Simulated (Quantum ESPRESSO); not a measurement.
# Angle-resolved view of trilayer ABC graphene

Aim: the bands that angle-resolved photoemission would see on trilayer ABC graphene, and the vacuum level.

What experiments report for this system:
- Work function, 3 ML region: 4.45 eV (threshold X-PEEM, erfc fit, Schottky corrected; furnace (CCS) grown on 6H-SiC(000-1), 3 ML region; local micron-scale region on SiC; graphene electron-doped by interface charge transfer; Schottky-corrected threshold). “Microscopic correlation between chemical and electronic states in epitaxial graphene on SiC(000-1)”, 2011, arxiv:1104.1359.

Method: DFT, PBEsol, plane waves, ultrasoft GBRV pseudopotentials, scalar-relativistic, in Quantum ESPRESSO 7.5.

The database entry behind the starting cell is an old determination (1942), so it need not match the best structure at ambient conditions.

## (1) The structure

The structure is trigonal, space group R-3m (No. 166). Conventional cell: a = 2.456 Å, b = 2.456 Å, c = 10.041 Å, α = 90.00°, β = 90.00°, γ = 120.00°. C has 3 C at 1.42 Å nearest.

Coordinates:

```cif
data_structure
_symmetry_space_group_name_H-M 'P 1'
_symmetry_Int_Tables_number 1
_cell_length_a 3.6350
_cell_length_b 3.6350
_cell_length_c 3.6350
_cell_angle_alpha 39.490
_cell_angle_beta 39.490
_cell_angle_gamma 39.490
_cell_volume 17.48
loop_
_atom_site_label
_atom_site_type_symbol
_atom_site_fract_x
_atom_site_fract_y
_atom_site_fract_z
_atom_site_occupancy
C1 C 0.16400 0.16400 0.16400 1
C2 C 0.83600 0.83600 0.83600 1
```

## (2) The crystal that the slab is cut from

The crystal itself, as given and without relaxation, is the reference for what the surface changes.

scf.in reads:

```
&control
  calculation = 'scf'
  prefix = 'pes'
  outdir = './tmp'
  pseudo_dir = './pp'
  tprnfor = .true.
  tstress = .true.
/
&system
  ibrav = 0
  nat = 2
  ntyp = 1
  ecutwfc = 40.0
  ecutrho = 200.0
  occupations = 'smearing'
  nbnd = 8
  smearing = 'fd'
  degauss = 0.00367
/
&electrons
  conv_thr = 2e-09
  mixing_beta = 0.5
  electron_maxstep = 120
/
ATOMIC_SPECIES
C 12.0110 c_pbesol_v1.2.uspp.F.UPF
CELL_PARAMETERS angstrom
 1.228028711 0.709002707 3.347011450
 -1.228028711 0.709002707 3.347011450
 0.000000000 -1.418005414 3.347011450
ATOMIC_POSITIONS crystal
C 0.164000000 0.164000000 0.164000000
C 0.836000000 0.836000000 0.836000000
K_POINTS automatic
12 12 12 0 0 0
```

On the command line:

```sh
> OMP_NUM_THREADS=1 mpirun -n 8 pw.x -nk 8 -in scf.in > scf.out
```

What it wrote:

```text
Program PWSCF v.7.5 starts

     This program is part of the open-source Quantum ESPRESSO suite
     for quantum simulation of materials; please cite
         "P. Giannozzi et al., J. Phys.:Condens. Matter 21 395502 (2009);
         "P. Giannozzi et al., J. Phys.:Condens. Matter 29 465901 (2017);
         "P. Giannozzi et al., J. Chem. Phys. 152 154105 (2020);
          URL
     in publications or presentations arising from this work. More details at

     Parallel version (MPI & OpenMP), running on       8 processor cores
     Number of MPI processes:                 8
     Threads/MPI process:                     1

     MPI processes distributed on     1 nodes
     457521 MiB available memory on the printing compute node when the environment starts

     Current dimensions of program PWSCF are:
     Max number of different atomic species (ntypx) = 10
     Max number of k-points (npk) =  40000
     Max angular momentum in pseudopotentials (lmaxx) =  4
     Message from routine setup:
     using ibrav=0 with symmetry is DISCOURAGED, use correct ibrav instead

     K-points division:     npool     =       8
     Subspace diagonalization in iterative solution of the eigenvalue problem:
     a serial algorithm will be used

     G-vector sticks info
     --------------------
     sticks:   dense  smooth     PW     G-vecs:    dense   smooth      PW
     Sum         479     379    143                 5651     4051     945

     Using Slab Decomposition

     bravais-lattice index     =            0
     lattice parameter (alat)  =       6.8692  a.u.
     unit-cell volume          =     117.9944 (a.u.)^3
     number of atoms/cell      =            2
     number of atomic types    =            1
     number of electrons       =         8.00
     number of Kohn-Sham states=            8
     kinetic-energy cutoff     =      40.0000  Ry
     charge density cutoff     =     200.0000  Ry
     scf convergence threshold =      2.0E-09
     mixing beta               =       0.5000
     number of iterations used =            8  plain     mixing
     Exchange-correlation= SLA  PW   PSX  PSC
                           (   1   4  10   8   0   0   0)

     celldm(1)=   6.869154  celldm(2)=   0.000000  celldm(3)=   0.000000
     celldm(4)=   0.000000  celldm(5)=   0.000000  celldm(6)=   0.000000

     crystal axes: (cart. coord. in units of alat)
               a(1) = (   0.337835   0.195049   0.920773 )
               a(2) = (  -0.337835   0.195049   0.920773 )
               a(3) = (   0.000000  -0.390098   0.920773 )

     reciprocal axes: (cart. coord. in units 2 pi/alat)
               b(1) = (  1.480014  0.854487  0.362014 )
               b(2) = ( -1.480014  0.854487  0.362014 )
               b(3) = (  0.000000 -1.708973  0.362014 )

     PseudoPot. # 1 for C  read from file:
     ./pp/c_pbesol_v1.2.uspp.F.UPF
     Pseudo is Ultrasoft + core correction, Zval =  4.0
     Generated by new atomic code, or converted to UPF format
     Using radial grid of  721 points,  4 beta functions with:
                l(1) =   0
                l(2) =   0
                l(3) =   1
                l(4) =   1
     Q(r) pseudized with  8 coefficients,  rinner =    1.100   1.100   1.100

     atomic species   valence    mass     pseudopotential
     C                 4.00    12.01100     C ( 1.00)

     12 Sym. Ops., with inversion, found

   Cartesian axes

     site n.     atom                  positions (alat units)
         1        C      tau(   1) = (   0.0000000   0.0000000   0.4530205  )
         2        C      tau(   2) = (   0.0000000  -0.0000000   2.3092998  )

     number of k points=   189  Fermi-Dirac smearing, width (Ry)=  0.0037

     Number of k-points >= 100: set verbosity='high' to print them.

     Dense  grid:     5651 G-vectors     FFT dimensions: (  32,  32,  32)

     Smooth grid:     4051 G-vectors     FFT dimensions: (  27,  27,  27)

     Estimated max dynamical RAM per process >       7.15 MB

     Estimated total dynamical RAM >      47.54 MB

     Initial potential from superposition of free atoms

     starting charge       7.9999, renormalised to       8.0000
     Starting wfcs are    8 randomized atomic wfcs

     total cpu time spent up to now is        0.2 secs

     per-process dynamical memory:    10.2 Mb

     Self-consistent Calculation

     iteration #  1     ecut=    40.00 Ry     beta= 0.50
     Davidson diagonalization with overlap
     ethr =  1.00E-02,  avg # of iterations =  4.3

     total cpu time spent up to now is        0.5 secs

     total energy              =     -22.94022089 Ry
     estimated scf accuracy    <       0.19280717 Ry

     iteration #  2     ecut=    40.00 Ry     beta= 0.50
     Davidson diagonalization with overlap
     ethr =  2.41E-03,  avg # of iterations =  1.4

     total cpu time spent up to now is        0.7 secs

     total energy              =     -22.94542967 Ry
     estimated scf accuracy    <       0.01755614 Ry

     iteration #  3     ecut=    40.00 Ry     beta= 0.50
     Davidson diagonalization with overlap
     ethr =  2.19E-04,  avg # of iterations =  2.8

     total cpu time spent up to now is        1.0 secs

     total energy              =     -22.94796741 Ry
     estimated scf accuracy    <       0.00041509 Ry

     iteration #  4     ecut=    40.00 Ry     beta= 0.50
     Davidson diagonalization with overlap
     ethr =  5.19E-06,  avg # of iterations =  3.4

     total cpu time spent up to now is        1.2 secs

     total energy              =     -22.94799742 Ry
     estimated scf accuracy    <       0.00001771 Ry

     iteration #  5     ecut=    40.00 Ry     beta= 0.50
     Davidson diagonalization with overlap
     ethr =  2.21E-07,  avg # of iterations =  2.0

     total cpu time spent up to now is        1.4 secs

     total energy              =     -22.94800108 Ry
     estimated scf accuracy    <       0.00000077 Ry

     iteration #  6     ecut=    40.00 Ry     beta= 0.50
     Davidson diagonalization with overlap
     ethr =  9.61E-09,  avg # of iterations =  1.5

     total cpu time spent up to now is        1.6 secs

     total energy              =     -22.94800117 Ry
     estimated scf accuracy    <       0.00000002 Ry

     iteration #  7     ecut=    40.00 Ry     beta= 0.50
     Davidson diagonalization with overlap
     ethr =  1.97E-10,  avg # of iterations =  2.2

     total cpu time spent up to now is        1.8 secs

     End of self-consistent calculation

     Number of k-points >= 100: set verbosity='high' to print the bands.

     the Fermi energy is     7.0242 ev

!    total energy              =     -22.94800118 Ry
     estimated scf accuracy    <          1.9E-10 Ry
     smearing contrib. (-TS)   =      -0.00000072 Ry
     internal energy E=F+TS    =     -22.94800046 Ry

     The total energy is F=E-TS. E is the sum of the following terms:
     one-electron contribution =      -5.41756272 Ry
     hartree contribution      =       6.67285069 Ry
     xc contribution           =      -7.22178364 Ry
     ewald contribution        =     -16.98150478 Ry

     convergence has been achieved in   7 iterations

     Forces acting on atoms (cartesian axes, Ry/au):

     atom    1 type  1   force =     0.00000000    0.00000000    0.03362123
     atom    2 type  1   force =    -0.00000000   -0.00000000   -0.03362123

     Total force =     0.047548     Total SCF correction =     0.000002

     Computing stress (Cartesian axis) and pressure

          total   stress  (Ry/bohr**3)                   (kbar)     P=        9.66
   0.00008625  -0.00000000   0.00000000           12.69       -0.00        0.00
   0.00000000   0.00008625  -0.00000000            0.00       12.69       -0.00
   0.00000000  -0.00000000   0.00002443            0.00       -0.00        3.59

     XML data file, charge density, pseudopotentials, collected wavefunctions

     Called by init_run:

     Called by electrons:

     Called by c_bands:

     Called by *egterg:

     Called by h_psi:
                                        0.00s GPU  (     587 calls)

     General routines

     Parallel routines

=------------------------------------------------------------------------------=
   JOB DONE.
=------------------------------------------------------------------------------=
```

It took 2.5 s on 8 MPI ranks of Arm Neoverse V2, shared host.

Numbers from this step:

| Quantity | Value |
| --- | --- |
| free energy | -312.2235 eV |
| Fermi energy | 7.024 eV |
| pressure | 0.966 GPa |
| gap on the k-mesh | 0.7649 eV |

At this level the gap is 0.76 eV on the k-mesh of the self-consistent run, which can miss the band edges.

(Continued in part 2 of 7.)

[Logs are printed without paths, hosts, clocks, repeated set-up lines and the standing remarks that a program may print on its own settings, such as how far it seeks lower states.]

[Hosts, paths, dates, database ids (printed as entryN), source tags and the programs' standing remarks are cut or masked in the printed files.]

[Maps of the electrostatic potential energy from the unnamed code leave out the sawtooth potential of an applied field or a dipole correction, so their vacuum need not be flat; work functions include it.]
